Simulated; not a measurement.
Computed results, one entry a study.

## Molecular dynamics of amorphous poly(vinylidene fluoride) (as short chains C8F6H12) at 500 K (78 atoms)

The cell holds 78 atoms: 24 C, 18 F and 36 H. Cell: a = 9.169 Å, b = 9.169 Å, c = 9.169 Å, α = 90.0°, β = 90.0°, γ = 90.0°. 3 poly(vinylidene fluoride) chains of 3 units placed at random, at 1.44 g/cm^3; overlaps pushed apart, then 20 ps at 800 K with MMFF94 bonds, angles, torsions, charges and radii (Halgren, J. Comput. Chem. 17, 490 (1996)) in harmonic and 12-6 forms; charges of ions scaled by 0.8. Snapshot after 30 ps at 500 K and fixed volume.

```yaml
method: Kohn-Sham DFT, PBE+D3(BJ), PAW (set soft_2), plane waves
program: unnamed code
settings_of_one_run: cutoff 420 eV, 1×1×1 k-mesh, Fermi-Dirac occupations, smearing width 0.05 eV
cost: 3 runs, 6.8 min in all on 4 threads of Arm Neoverse V1, shared host (the runs of this entry)
notes: One k-point samples the zone, so gaps and level spacings can miss the band edges. The program’s warnings: xc potential rough in thin density. Between filled and empty levels lie 6.24 eV (at Γ alone); a semilocal functional tends to put such gaps too low. In a disordered cell it changes from sample to sample, and tail or defect levels can set it. The pressure of a single frame lacks the kinetic term, about 0.69 GPa here. Only the Γ point is sampled, in a cell whose shortest periodic width is 9 Å.
mean_temperature_second_half: 495.5 K
temperature_swing_second_half: 28.01 K
slope_of_the_conserved_energy_against_time_by_least_squares: 0.1053 meV/atom/ps
free_energy_per_atom: -271.0806 eV/atom
pressure: 0.02987 GPa
r_m_s_force_component: 0.9015 eV/Å
spacing_of_highest_filled_and_lowest_empty_level: 6.237 eV
wall_time_of_the_2_dft_runs: 6.8 min
```

Over the second half of 100 fs the temperature averages 495 K with swings of 28 K r.m.s. The conserved energy stays within 0.10 meV/atom, peak to peak. The run spans 0.10 ps, too short for its means to be equilibrium values.

[Logs are printed without paths, hosts, clocks, repeated set-up lines and the standing remarks that a program may print on its own settings, such as how far it seeks lower states.]

[Hosts, paths, dates, database ids (printed as entryN), source tags and the programs' standing remarks are cut or masked in the printed files.]

[The MMFF94 radii named for the starting cell were scaled by 0.96; in molecules described by MMFF94, hydrogen bound to N, O or S took a small fixed 12-6 site in their place.]
